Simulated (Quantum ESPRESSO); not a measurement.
# KBr (Fm-3m): phonons by level of theory, part 3 of 4

Wanted: the same phonon run on KBr (Fm-3m) at several levels.

Quantum ESPRESSO 7.5; DFT LDA, scalar-relativistic, plane waves, PseudoDojo norm-conserving pseudopotentials.

So far, mean static dielectric tensor (ions relaxed, fixed cell): step 6 (zone-centre analysis) 4.85.

## Step 10: Zone-centre response, PBE, PseudoDojo NC

Level of this step: DFT PBE, scalar-relativistic, plane waves, PseudoDojo norm-conserving pseudopotentials (Quantum ESPRESSO).

It starts from a fresh copy of the ground state of step 9.

ph.in reads:

```
phonons
&inputph
   prefix = 'x'
   outdir = './tmp'
   fildyn = 'g.dyn'
   tr2_ph = 1.0d-18
   epsil = .true.
/
0.000000000000 0.000000000000 0.000000000000
```

Launch:

```bash
OMP_NUM_THREADS=1 mpirun -n 4 ph.x -nk 4 -in ph.in > ph.out
```

What it wrote:

```text
[banners, grids, parts of the stress and lines that vanish by symmetry left out]
[banner, memory and clock lines left out]
Program PHONON v.7.5

[...]
Exchange-correlation= PBE
                           (   1   4   3   4   0   0   0)
[...]
kinetic-energy cut-off    =      74.0000  Ry
     charge density cut-off    =     296.0000  Ry
     convergence threshold     =      1.0E-18
[...]
Exchange-correlation= PBE
                           (   1   4   3   4   0   0   0)
[...]
q = (   0.0000000   0.0000000   0.0000000 )
     49 Sym.Ops. (with q -> -q+G )
     G cutoff =  601.5918  (  43799 G-vectors)     FFT grid: ( 50, 50, 50)
     number of k points=    16
[...]
Mode symmetry, O_h (m-3m)  point group:
[...]
Dielectric constant
[...]
End of electric fields calculation
          Dielectric constant in cartesian axis
          (       2.502173439      -0.000000000      -0.000000000 )
[...]
Ey  (        0.00000        1.13550        0.00000 )
      Ez  (        0.00000        0.00000        1.13550 )
           atom    2  Br    Mean Z*:       -1.13737
      Ex  (       -1.13737       -0.00000       -0.00000 )
      Ey  (       -0.00000       -1.13737        0.00000 )
      Ez  (       -0.00000        0.00000       -1.13737 )
          Effective charges Sum: Mean:       -0.00187
[...]
Effective charges (d Force / dE) in cartesian axis with asr applied:
           atom    1  K     Mean Z*:        1.13644
[...]
atom    2  Br    Mean Z*:       -1.13644
[...]
q = (    0.000000000   0.000000000   0.000000000 )
[...]
freq (    1) =      -0.055384 [THz] =      -1.847426 [cm-1]
     freq (    2) =      -0.055384 [THz] =      -1.847426 [cm-1]
     freq (    3) =      -0.055384 [THz] =      -1.847426 [cm-1]
     freq (    4) =       3.008868 [THz] =     100.365046 [cm-1]
     freq (    5) =       3.008868 [THz] =     100.365046 [cm-1]
     freq (    6) =       3.008868 [THz] =     100.365046 [cm-1]
[...]
Mode symmetry, O_h (m-3m)  point group:
     freq (   1-   3) =         -1.8  [cm-1]   --> T_1u G_15  G_4- I
     freq (   4-   6) =        100.4  [cm-1]   --> T_1u G_15  G_4- I
```

Wall time 2.2 min (4 MPI ranks of Intel Xeon at 2.70GHz, shared host).

Numbers from this step:

| Quantity | Value |
| --- | --- |
| miss of the charge sum rule | 0.001870 e |
| largest acoustic frequency at the zone centre before the sum rule | -1.85 cm⁻¹ |
| highest optical zone-centre mode (no LO-TO term) | 100.4 cm⁻¹ |
| lowest optical zone-centre mode | 100.4 cm⁻¹ |
| mean high-frequency dielectric constant | 2.502 |
| largest Born charge in size (third of the trace) | 1.137 e |

Born charge (rows field, columns displacement), before the sum rule (e), principal values of the symmetric part by kind of site:

```tsv
atom	atoms with these values	low	middle	high	mean
K1	1	1.14	1.14	1.14	1.14
Br2	1	-1.14	-1.14	-1.14	-1.14
```

In full for K1:

```
1.14 0.00 0.00
0.00 1.14 0.00
0.00 0.00 1.14
```

The acoustic modes at Γ come out as far as 1.9 cm⁻¹ from zero, where they should vanish, a small numerical error; the Born charges miss their sum rule by 0.0019 e, which is good.

## Step 11: Zone-centre analysis, PBE, PseudoDojo NC

dynmat.in reads:

```
&input
   fildyn = 'g.dyn'
   asr = 'simple'
   fileig = 'dynmat.eig'
   lperm = .true.
/
```

Launch:

```bash
dynmat.x -in dynmat.in > dynmat.out
```

What it wrote:

```text
[banners, grids, parts of the stress and lines that vanish by symmetry left out]
[banner, memory and clock lines left out]
Program DYNMAT v.7.5

     Reading Dynamical Matrix from file g.dyn
     ...Force constants read
     ...epsilon and Z* read
     A direction for q was not specified:TO-LO splitting will be absent

     Polarizability (A^3 units)
     multiply by 0.666345 for Clausius-Mossotti correction
         9.002302   -0.000000   -0.000000
        -0.000000    9.002302   -0.000000
[...]
IR activities are in (D/A)^2/amu units

# mode   [cm-1]    [THz]      IR
    1     -0.00   -0.0000    0.0000
    2     -0.00   -0.0000    0.0000
    3      0.00    0.0000    0.0000
    4    100.38    3.0092    1.1350
    5    100.38    3.0092    1.1350
    6    100.38    3.0092    1.1350

Electronic dielectric permittivity tensor (relative, adimensional)
[...]
... with zone-center polar mode contributions
[...]
0.000000    5.692439   -0.000000
        -0.000000   -0.000000    5.692439
```

Run time: 0.71 s. Hardware: 1 thread.

Read from the output:

```yaml
mean_static_dielectric_constant: 5.692
```

Unit eigenvectors of the mass-weighted matrix after the sum rule; no LO-TO term. The modes at Γ (shares of kinetic energy by element, %):

```tsv
mode	frequency (cm⁻¹)	symmetry	K %	Br %
1	0.0	acoustic	33	67
2	0.0	acoustic	33	67
3	0.0	acoustic	33	67
4	100.4	T1u	67	33
5	100.4	T1u	67	33
6	100.4	T1u	67	33
```

With PBE and PseudoDojo NC the highest optical mode lies at 100 cm⁻¹, -22.8 % from the first level, in a cell 16.6 % larger.

## Step 12: Check by a frozen phonon, PBE, PseudoDojo NC

The atoms are moved along one mode, by 0.015 Å at most in any Cartesian component, and the restoring forces give its frequency without the response code: a check of the response kernel of this functional.

frozen.in reads:

```
&control
   calculation = 'scf'
   prefix = 'x'
   outdir = './tmp'
   pseudo_dir = './pseudo'
   tprnfor = .true.
/
&system
   ibrav = 0
   nat = 2
   ntyp = 2
   ecutwfc = 74.0
   occupations = 'fixed'
   nbnd = 10
/
&electrons
   conv_thr = 1.0d-11
   mixing_beta = 0.7
   electron_maxstep = 100
/
ATOMIC_SPECIES
 K      39.0983  K.upf
 Br     79.9040  Br.upf
CELL_PARAMETERS angstrom
     0.000000000    3.351746152    3.351746152
     3.351746152    0.000000000    3.351746152
     3.351746152    3.351746152    0.000000000
ATOMIC_POSITIONS crystal
 K     -0.003112231   0.003112231   0.001363049
 Br     0.501523005   0.498476995   0.499333044
K_POINTS automatic
 6 6 6 0 0 0
```

Launch:

```bash
OMP_NUM_THREADS=1 mpirun -n 4 pw.x -nk 4 -in frozen.in > frozen.out
```

What it wrote:

```text
[banners, grids, parts of the stress and lines that vanish by symmetry left out]
[banner, memory and clock lines left out]
Program PWSCF v.7.5

     Message from routine setup:
     using ibrav=0 with symmetry is DISCOURAGED, use correct ibrav instead

     G-vector sticks info

     bravais-lattice index     =            0
     lattice parameter (alat)  =       8.9575  a.u.
     unit-cell volume          =     508.2062 (a.u.)^3
     number of atoms/cell      =            2
     number of atomic types    =            2
     number of electrons       =        16.00
     number of Kohn-Sham states=           10
     kinetic-energy cutoff     =      74.0000  Ry
     charge density cutoff     =     296.0000  Ry
     scf convergence threshold =      1.0E-11
     mixing beta               =       0.7000
     number of iterations used =            8  plain     mixing
     Exchange-correlation= PBE
                           (   1   4   3   4   0   0   0)

     celldm(1)=   8.957462  celldm(2)=   0.000000  celldm(3)=   0.000000
     celldm(4)=   0.000000  celldm(5)=   0.000000  celldm(6)=   0.000000

     crystal axes: (cart. coord. in units of alat)
               a(1) = (   0.000000   0.707107   0.707107 )
               a(2) = (   0.707107   0.000000   0.707107 )
               a(3) = (   0.707107   0.707107   0.000000 )

     reciprocal axes: (cart. coord. in units 2 pi/alat)
               b(1) = ( -0.707107  0.707107  0.707107 )
               b(2) = (  0.707107 -0.707107  0.707107 )
               b(3) = (  0.707107  0.707107 -0.707107 )

     PseudoPot. # 1 for K  read from file:
     ./pseudo/K.upf
     Pseudo is Norm-conserving + core correction, Zval =  9.0
     Using radial grid of 2222 points,  6 beta functions with:
                l(1) =   0
                l(2) =   0
                l(3) =   1
                l(4) =   1
                l(5) =   2
                l(6) =   2

     PseudoPot. # 2 for Br read from file:
     ./pseudo/Br.upf
     Pseudo is Norm-conserving + core correction, Zval =  7.0
     Using radial grid of 1098 points,  6 beta functions with:
                l(1) =   0
                l(2) =   0
                l(3) =   1
                l(4) =   1
                l(5) =   2
                l(6) =   2

     atomic species   valence    mass     pseudopotential
     K                 9.00    39.09830     K ( 1.00)
     Br                7.00    79.90400     Br( 1.00)

      2 Sym. Ops. (no inversion) found

   Cartesian axes

     site n.     atom                  positions (alat units)
         1        K      tau(   1) = (   0.0031645  -0.0012369  -0.0000000  )
         2        Br     tau(   2) = (   0.7055582   0.7077121   0.7071068  )

     number of k points=    68
                       cart. coord. in units 2pi/alat
        k(    1) = (   0.0000000   0.0000000   0.0000000), wk =   0.0092593
        k(    2) = (   0.1178511   0.1178511  -0.1178511), wk =   0.0370370
        k(    3) = (   0.2357023   0.2357023  -0.2357023), wk =   0.0370370
        [... further k-points left out ...]

     Dense  grid:    43799 G-vectors     FFT dimensions: (  50,  50,  50)

     Initial potential from superposition of free atoms

     starting charge      15.9807, renormalised to      16.0000
     Starting wfcs are    9 randomized atomic wfcs +    1 random wfcs

     per-process dynamical memory:    45.8 Mb

     Self-consistent Calculation

     iteration #  1     ecut=    74.00 Ry     beta= 0.70
     Davidson diagonalization with overlap
     ethr =  1.00E-02,  avg # of iterations =  6.1

     Threshold (ethr) on eigenvalues was too large:
     Diagonalizing with lowered threshold

     Davidson diagonalization with overlap
     ethr =  3.24E-04,  avg # of iterations =  3.8

     total energy              =     -91.81983001 Ry
     estimated scf accuracy    <       0.05004421 Ry

     iteration #  2     ecut=    74.00 Ry     beta= 0.70
     Davidson diagonalization with overlap
     ethr =  3.13E-04,  avg # of iterations =  3.3

     total energy              =     -91.83432849 Ry
     estimated scf accuracy    <       0.00995743 Ry

     iteration #  3     ecut=    74.00 Ry     beta= 0.70
     Davidson diagonalization with overlap
     ethr =  6.22E-05,  avg # of iterations =  3.9

     total energy              =     -91.83662961 Ry
     estimated scf accuracy    <       0.00023545 Ry

     iteration #  4     ecut=    74.00 Ry     beta= 0.70
     Davidson diagonalization with overlap
     ethr =  1.47E-06,  avg # of iterations =  6.8

     total energy              =     -91.83677936 Ry
     estimated scf accuracy    <       0.00001189 Ry

     iteration #  5     ecut=    74.00 Ry     beta= 0.70
     Davidson diagonalization with overlap
     ethr =  7.43E-08,  avg # of iterations =  3.1

     total energy              =     -91.83678381 Ry
     estimated scf accuracy    <       0.00000038 Ry

     iteration #  6     ecut=    74.00 Ry     beta= 0.70
     Davidson diagonalization with overlap
     ethr =  2.40E-09,  avg # of iterations =  4.5

     total energy              =     -91.83678415 Ry
     estimated scf accuracy    <       0.00000010 Ry

     iteration #  7     ecut=    74.00 Ry     beta= 0.70
     Davidson diagonalization with overlap
     ethr =  5.95E-10,  avg # of iterations =  2.1

     total energy              =     -91.83678418 Ry
     estimated scf accuracy    <          5.9E-09 Ry

     iteration #  8     ecut=    74.00 Ry     beta= 0.70
     Davidson diagonalization with overlap
     ethr =  3.66E-11,  avg # of iterations =  3.3

     total energy              =     -91.83678418 Ry
     estimated scf accuracy    <          4.1E-09 Ry

     iteration #  9     ecut=    74.00 Ry     beta= 0.70
     Davidson diagonalization with overlap
     ethr =  2.57E-11,  avg # of iterations =  2.0

     total energy              =     -91.83678418 Ry
     estimated scf accuracy    <          2.7E-11 Ry

     iteration # 10     ecut=    74.00 Ry     beta= 0.70
     Davidson diagonalization with overlap
     ethr =  1.70E-13,  avg # of iterations =  4.9

     End of self-consistent calculation

          k = 0.0000 0.0000 0.0000 (  5577 PWs)   bands (ev):

   -27.0727 -11.4327 -10.5461 -10.5461 -10.5460   0.8075   0.8076   0.8076
     5.1216   8.4015

          k = 0.1179 0.1179-0.1179 (  5486 PWs)   bands (ev):

   -27.0716 -11.4813 -10.5474 -10.5473 -10.4824   0.4715   0.7291   0.7292
     5.7485   8.2513

     [... levels at further k-points left out ...]

     highest occupied, lowest unoccupied level (ev):     0.8076    5.1216

!    total energy              =     -91.83678418 Ry
     estimated scf accuracy    <          7.3E-13 Ry

     The total energy is the sum of the following terms:
     one-electron contribution =     -30.49831760 Ry
     hartree contribution      =      19.78993130 Ry
     xc contribution           =     -23.23934449 Ry
     ewald contribution        =     -57.88905340 Ry

     convergence has been achieved in  10 iterations

     Forces acting on atoms (cartesian axes, Ry/au):

     atom    1 type  1   force =    -0.00084588    0.00032995   -0.00000000
     atom    2 type  2   force =     0.00084588   -0.00032995    0.00000000

     Total force =     0.001284     Total SCF correction =     0.000001

     XML data file, charge density, pseudopotentials, collected wavefunctions
```

Wall time 23 s (4 MPI ranks); 92 s of CPU time.

Numbers from this step:

```
frequency from the forces      : 100.4 cm⁻¹
frequency from linear response : 100.4 cm⁻¹
```

The forces give 100.4 cm⁻¹ against 100.4 cm⁻¹ from linear response after the sum rule.

## Step 13: Modes along a direction of q (0 0 1)

dynmat.in reads:

```
&input
   fildyn = 'g.dyn'
   asr = 'simple'
   fileig = 'dynmat.eig'
   q(1) = 0.0
   q(2) = 0.0
   q(3) = 1.0
/
```

Launch:

```bash
dynmat.x -in dynmat.in > dynmat.out
```

What it wrote:

```text
[banner, memory and clock lines left out]
Program DYNMAT v.7.5

     Reading Dynamical Matrix from file g.dyn
     ...Force constants read
     ...epsilon and Z* read

     Polarizability (A^3 units)
     multiply by 0.666345 for Clausius-Mossotti correction
         9.002302   -0.000000   -0.000000
        -0.000000    9.002302   -0.000000
        -0.000000   -0.000000    9.002302

     IR activities are in (D/A)^2/amu units

# mode   [cm-1]    [THz]      IR
    1     -0.00   -0.0000    0.0000
    2     -0.00   -0.0000    0.0000
    3      0.00    0.0000    0.0000
    4    100.38    3.0092    1.1350
    5    100.38    3.0092    1.1350
    6    151.40    4.5389    1.1350
```

Run time: 0.67 s. Hardware: 1 thread.

This step gave:

```
highest mode moved by the LO-TO term : 151.4 cm⁻¹
```

Zone-centre frequencies as printed; negative means imaginary. Modes:

```tsv
mode	frequency (cm⁻¹)
1	0
2	0
3	0
4	100.4
5	100.4
6	151.4
```

The field moves one mode, from 100 to 151 cm⁻¹; the others stay.

## Step 14: Relaxing the cell and atoms, PBEsol, PseudoDojo NC

The potential files change with the level, under the same file names as before.

This step: DFT PBEsol, scalar-relativistic, plane waves, PseudoDojo norm-conserving pseudopotentials (Quantum ESPRESSO 7.5).

relax.in reads:

```
&control
   calculation = 'vc-relax'
   prefix = 'x'
   outdir = './tmp'
   pseudo_dir = './pseudo'
   tprnfor = .true.
   tstress = .true.
   forc_conv_thr = 2.0d-05
   etot_conv_thr = 1.0d-07
   nstep = 40
/
&system
   ibrav = 0
   nat = 2
   ntyp = 2
   ecutwfc = 89
   occupations = 'fixed'
   nbnd = 10
/
&electrons
   conv_thr = 1.0d-11
   mixing_beta = 0.7
   electron_maxstep = 100
/
&ions
/
&cell
   press_conv_thr = 0.2
/
ATOMIC_SPECIES
 K      39.0983  K.upf
 Br     79.9040  Br.upf
CELL_PARAMETERS angstrom
     0.000000000    3.184931703    3.184931703
     3.184931703    0.000000000    3.184931703
     3.184931703    3.184931703    0.000000000
ATOMIC_POSITIONS crystal
 K      0.000000000   0.000000000   0.000000000
 Br     0.500000000   0.500000000   0.500000000
K_POINTS automatic
 6 6 6 0 0 0
```

Launch:

```bash
OMP_NUM_THREADS=1 mpirun -n 4 pw.x -nk 4 -in relax.in > relax.out
```

What it wrote:

```text
[banners, grids, parts of the stress and lines that vanish by symmetry left out]
[banner, memory and clock lines left out]
Program PWSCF v.7.5

[...]
kinetic-energy cutoff     =      89.0000  Ry
     charge density cutoff     =     356.0000  Ry
     scf convergence threshold =      1.0E-11
[...]
energy convergence thresh.=      1.0E-07
     force convergence thresh. =      2.0E-05
     press convergence thresh. =      2.0E-01
     Exchange-correlation= PBESOL
                           (   1   4  10   8   0   0   0)
[...]
48 Sym. Ops., with inversion, found
[...]
number of k points=    16
[...]
End of self-consistent calculation
[...]
highest occupied, lowest unoccupied level (ev):     1.8014    6.3628
!    total energy              =     -91.67971050 Ry
[...]
convergence has been achieved in  11 iterations
[...]
charge density cutoff     =     356.0000  Ry
     scf convergence threshold =      1.0E-13
[...]
press convergence thresh. =      2.0E-01
     Exchange-correlation= PBESOL
                           (   1   4  10   8   0   0   0)
[...]
48 Sym. Ops., with inversion, found
[...]
number of k points=    16
[...]
c_bands:  1 eigenvalues not converged
     c_bands:  1 eigenvalues not converged
[...]
End of self-consistent calculation
[...]
highest occupied, lowest unoccupied level (ev):     1.1891    5.5293
!    total energy              =     -91.68156926 Ry
[...]
convergence has been achieved in  12 iterations
[...]
atom    1 type  1   force =    -0.00000000    0.00000000    0.00000000
     atom    2 type  2   force =    -0.00000000    0.00000000    0.00000000
     Total force =     0.000000     Total SCF correction =     0.000000
[...]
total   stress  (Ry/bohr**3)                   (kbar)     P=        0.00
[...]
XML data file, charge density, pseudopotentials, collected wavefunctions
```

The job ended after 82 s (4 MPI ranks; 5.5 min of CPU time).

Step by step:

```tsv
step	energy less that of the first step (eV)	largest force (eV/Å)	pressure (GPa)	volume (Å³)
1	0.0000	0.0000	1.57	64.61
2	-0.0048	0.0000	1.39	65.13
3	-0.0094	0.0000	1.20	65.71
4	-0.0152	0.0000	0.93	66.57
5	-0.0213	0.0000	0.56	67.89
6	-0.0252	0.0000	0.07	69.90
7	-0.0252	0.0000	0.00	70.18
8	-0.0252	0.0000	0.00	70.20
9	-0.0253	0.0000	0.00	70.20
```

```tsv
conventional cell, symmetrised	before	after	change
a (Å)	6.370	6.548	+2.8 %
b (Å)	6.370	6.548	+2.8 %
c (Å)	6.370	6.548	+2.8 %
volume (Å³/atom)	32.31	35.10	+8.6 %
```

The relaxed structure:

```
K Br
1.0
     0.00000    3.27423    3.27423
     3.27423    0.00000    3.27423
     3.27423    3.27423    0.00000
K Br
1 1
Cartesian
  0.0000 0.0000 0.0000
  3.2742 3.2742 3.2742
```

Read from the output:

| Quantity | Value |
| --- | --- |
| volume per atom | 35.10 Å³ |
| pressure | 0 GPa |
| gap on the k-mesh | 4.340 eV |

The volume changes by +8.6 % from the cell with which this run began.

## Step 15: Ground state, PBEsol, PseudoDojo NC

scf.in reads:

```
&control
   calculation = 'scf'
   prefix = 'x'
   outdir = './tmp'
   pseudo_dir = './pseudo'
   tprnfor = .true.
   tstress = .true.
/
&system
   ibrav = 0
   nat = 2
   ntyp = 2
   ecutwfc = 74.0
   occupations = 'fixed'
   nbnd = 10
/
&electrons
   conv_thr = 1.0d-12
   mixing_beta = 0.7
   electron_maxstep = 100
/
ATOMIC_SPECIES
 K      39.0983  K.upf
 Br     79.9040  Br.upf
CELL_PARAMETERS angstrom
     0.000000000    3.274232624    3.274232624
     3.274232624    0.000000000    3.274232624
     3.274232624    3.274232624    0.000000000
ATOMIC_POSITIONS crystal
 K      0.000000000   0.000000000   0.000000000
 Br     0.500000000   0.500000000   0.500000000
K_POINTS automatic
 6 6 6 0 0 0
```

Launch:

```bash
OMP_NUM_THREADS=1 mpirun -n 4 pw.x -nk 4 -in scf.in > scf.out
```

What it wrote:

```text
[banners, grids, parts of the stress and lines that vanish by symmetry left out]
[banner, memory and clock lines left out]
Program PWSCF v.7.5

[...]
kinetic-energy cutoff     =      74.0000  Ry
     charge density cutoff     =     296.0000  Ry
     scf convergence threshold =      1.0E-12
[...]
Exchange-correlation= PBESOL
                           (   1   4  10   8   0   0   0)
[...]
48 Sym. Ops., with inversion, found
[...]
number of k points=    16
[...]
End of self-consistent calculation
[...]
highest occupied, lowest unoccupied level (ev):     1.1891    5.5292
!    total energy              =     -91.68155466 Ry
[...]
convergence has been achieved in  11 iterations
[...]
atom    1 type  1   force =    -0.00000000    0.00000000    0.00000000
     atom    2 type  2   force =     0.00000000    0.00000000   -0.00000000
     Total force =     0.000000     Total SCF correction =     0.000000
[...]
total   stress  (Ry/bohr**3)                   (kbar)     P=       -0.01
[...]
XML data file, charge density, pseudopotentials, collected wavefunctions
```

Elapsed: 7.5 s, on 4 MPI ranks.

Read from the output:

```
pressure : -0.001 GPa
```

[end of part 3 of 4]

[Host names and launcher messages were left out of these logs when they were recorded.]

[Logs are printed without paths, hosts, clocks, repeated set-up lines and the standing remarks that a program may print on its own settings, such as how far it seeks lower states.]

[Hosts, paths, dates, database ids (printed as entryN), source tags and the programs' standing remarks are cut or masked in the printed files.]
